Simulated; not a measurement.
Wanted: a high index at 1550 nm with the onset over 1.2 eV, as computed with an electronic-structure code, r2SCAN, independent particles, without spin-orbit coupling.

Problem. Which candidate fits best?
A. GaAs (F-43m)
B. BaZnPF (P4/nmm)
C. Bi2Se3 (R-3m)
D. SrO (Fm-3m)
E. GaCuSe2 (I-42d)

Solution. B. BaZnPF: onset 2.16 eV, n(1550 nm) = 2.81, ε∞ 7.63/6.19; SrO: onset 3.86 eV, n(1550 nm) = 1.90, ε∞ 3.59; GaAs: onset 1.13 eV, n(1550 nm) = 3.50, ε∞ 11.57; GaCuSe2: onset 0.86 eV, n(1550 nm) = 3.25, ε∞ 9.45/9.42; Bi2Se3: onset 0.96 eV, n(1550 nm) = 4.70, ε∞ 19.59/18.12. Onset means α over 10⁴ cm⁻¹ along the first axis, or the direct gap if that lies higher, at a semilocal gap, which is as a rule too small; an indirect gap lets a real crystal absorb weakly lower down.

Measured cost of this study's runs, whether or not they are used above, on shared hosts:

| run | level | formula | atoms | k-mesh | cutoff | dense mesh | hardware | wall time |
| --- | --- | --- | --- | --- | --- | --- | --- | --- |
| SCF and bands | PBE | BaZnPF | 8 | 6×6×3 | 420 eV | – | 4 threads of AMD EPYC 9R14 (Zen 4) | 10 s |
| SCF and optical response | r2SCAN | BaZnPF | 8 | 6×6×3 | 500 eV | 6×6×4 | 4 threads of AMD EPYC 9R14 (Zen 4) | 62 s |
| SCF and bands | PBE | SrO | 2 | 8×8×8 | 420 eV | – | 4 threads of Intel Xeon Platinum 8488C (Sapphire Rapids) | 0.47 s |
| SCF and optical response | r2SCAN | SrO | 2 | 8×8×8 | 500 eV | 10×10×10 | 4 threads of Intel Xeon Platinum 8488C (Sapphire Rapids) | 4.9 s |
| SCF and bands | PBE | GaAs | 2 | 7×7×7 | 420 eV | – | 4 threads of Intel Xeon Platinum 8488C (Sapphire Rapids) | 2.3 s |
| SCF and optical response | r2SCAN | GaAs | 2 | 7×7×7 | 500 eV | 8×8×8 | 4 threads of Intel Xeon Platinum 8488C (Sapphire Rapids) | 7.8 s |
| SCF and bands | PBE | GaCuSe2 | 8 | 6×6×6 | 420 eV | – | 4 threads of Intel Xeon Platinum 8488C (Sapphire Rapids) | 14 s |
| SCF and optical response | r2SCAN | GaCuSe2 | 8 | 6×6×6 | 500 eV | 6×6×6 | 4 threads of Intel Xeon Platinum 8488C (Sapphire Rapids) | 4.3 min |
| SCF and bands | PBE | Bi2Se3 | 5 | 6×6×6 | 420 eV | – | 4 threads of Arm Neoverse V1 | 6.6 s |
| SCF and optical response | r2SCAN | Bi2Se3 | 5 | 6×6×6 | 500 eV | 6×6×6 | 4 threads of Arm Neoverse V1 | 5.1 min |
